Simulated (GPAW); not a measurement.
## WO3 (Pm-3m): changed settings of a GW run in GPAW

What do changed inputs do to GW on WO3 (Pm-3m)?

Method: LDA and many-body steps on it, plane waves, in GPAW 26.7.0.

Most raw output is cut from this account.

### 1. The structure

It takes space group Pm-3m (No. 221, cubic). Conventional cell: a = 3.806 Å, b = 3.806 Å, c = 3.806 Å, α = 90.00°, β = 90.00°, γ = 90.00°. Nearest to W lie 6 O at 1.90 Å. O has 2 W at 1.90 Å nearest. Farther neighbours and most contacts between anions are not listed.

Coordinates:

```xyz
4
Lattice="3.8062 0.0000 0.0000 0.0000 3.8062 0.0000 0.0000 0.0000 3.8062" Properties=species:S:1:pos:R:3 pbc="T T T"
W     0.0000    0.0000    0.0000
O     0.0000    0.0000    1.9031
O     0.0000    1.9031    0.0000
O     1.9031    0.0000    0.0000
```

The cell and positions are those that the Materials Project relaxed with its own functionals (PBE, PBE+U or r2SCAN), kept fixed. Spin-orbit coupling is left out unless a step names it.

### 2. Base

This step: GPAW 26.7.0; G0W0 on LDA, plane waves, PAW.

G0W0 replaces the xc potential by the self-energy, built once from these orbitals. Only a window of levels is corrected, while the sums run over the empty bands that the input names.

File run.py:

```python
import json
import numpy as np
from gpaw.mpi import world
from gpaw.response.g0w0 import G0W0

gw = G0W0('full.gpw',
    filename='gw',
    kpts=[0, 9],
    bands=(14, 18),
    ecut=60,
    nbands=58,
    integrate_gamma='WS',
    ppa=True)
gw.calculate()
res = {mode: {k: v for k, v in r.items() if k != 'sigma_eskwn'}
       for mode, r in gw.all_results.items()}

if world.rank == 0:
    with open('result.json', 'w') as f:
        json.dump(res, f, default=lambda x: x.tolist())
```

Launch:

```console
$ mpirun -n 4 gpaw python run.py
```

Run time: 17 s. Hardware: 4 MPI ranks of Arm Neoverse V2, shared host; peak memory 1.4 GiB.

Numbers from this step:

```yaml
g0w0_gap_on_the_points_computed: 1.497 eV
least_direct_g0w0_gap_on_the_computed_points: 2.612 eV
z_at_the_valence_top: 0.7465
z_at_the_conduction_bottom: 0.8104
starting_gap_on_the_mesh: 0.4947 eV
k_of_the_valence_top: 0.5, 0.5, 0.5
k_of_the_conduction_bottom: 0, 0, 0
```

The gap on the mesh goes from 0.49 eV to 1.50 eV, a correction of +1.00 eV.

### 3. Fit frequency of the plasmon pole

run.py: that of step 2 with these lines changed.

```diff
@@ -9,6 +9,7 @@
     bands=(14, 18),
-    ecut=60,
-    nbands=58,
+    ecut=80,
+    nbands=89,
     integrate_gamma='WS',
-    ppa=True)
+    ppa=True,
+    E0=15.0)
 gw.calculate()
```

Launch:

```console
$ mpirun -n 4 gpaw python run.py
```

Elapsed: 24 s, on 4 MPI ranks; peak memory 1.3 GiB.

This step gave:

| Quantity | Value |
| --- | --- |
| G0W0 gap on the points computed | 1.428 eV |
| least direct G0W0 gap on the computed points | 2.550 eV |
| Z at the valence top | 0.7188 |
| Z at the conduction bottom | 0.7839 |
| starting gap on the mesh | 0.4947 eV |
| k of the valence top | 0.5, 0.5, 0.5 |
| k of the conduction bottom | 0, 0, 0 |

Against G0W0 in GPAW (4×4×4 mesh, 58 bands, screening to 60 eV, Godby-Needs plasmon pole), the gap moves by −0.068 eV.

### 4. Response cutoff of 2 eV

run.py: that of step 3 with these lines changed.

```diff
@@ -9,7 +9,6 @@
     bands=(14, 18),
-    ecut=80,
-    nbands=89,
+    ecut=2,
+    nbands=36,
     integrate_gamma='WS',
-    ppa=True,
-    E0=15.0)
+    ppa=True)
 gw.calculate()
```

Launch:

```console
$ mpirun -n 4 gpaw python run.py
```

Elapsed: 15 s, on 4 MPI ranks; peak memory 1 GiB.

The run stopped with an error after 15 s.

The program's words: ValueError: zero-size array to reduction operation maximum which has no identity

The fault put into this input: response cutoff of 2 eV.

### 5. Side by side

Times are wall times on 4 MPI ranks of Arm Neoverse V2, shared host, good to a factor of about two.

| run | mesh | bands | screening cutoff (eV) | DFT gap (eV) | gap on the mesh (eV) | direct (eV) | time |
| --- | --- | --- | --- | --- | --- | --- | --- |
| base | 4×4×4 | 58 | 60 | 0.495 | 1.497 | 2.612 | 17 s |
| fit frequency of the plasmon pole | 4×4×4 | 89 | 80 | 0.495 | 1.428 | 2.550 | 24 s |

### 6. Results

```
base                              : 1.497 eV
fit frequency of the plasmon pole : 1.428 eV
known limits                      : not at the basis limit; no spin-orbit coupling; coarse k mesh
```

In words: Fit frequency of the plasmon pole: −0.068 eV against base (keys changed: ecut_chi, nbands and E0; the shift is their joint effect). Bands and cutoff are finite, so the gap is not at the basis limit. The miss can reach some tenths of an eV and take either sign; the mesh is an error of its own. These stock PAW sets were not made for GW; the filled d or f shell of W lies in the frozen core, which bears on start and correction. In the G0W0 runs levels were corrected at 2 k points alone, so a gap called «on the mesh» is the least over those, and an edge elsewhere would be missed. The 4×4×4 mesh is coarse for this cell, which bears on the long-range parts of exchange and screening. The many-body steps are scalar-relativistic: spin-orbit coupling is not in them.

[Paths, hosts, dates, memory and timing lines, banners, echoed tables and standing remarks are left out of the program output.]

[Logs are printed without paths, hosts, clocks, repeated set-up lines and the standing remarks that a program may print on its own settings, such as how far it seeks lower states.]

[Runs of the session that timed out or met a known fault of the program may be left out.]

[Hosts, paths, dates, database ids (printed as entryN), source tags and the programs' standing remarks are cut or masked in the printed files.]
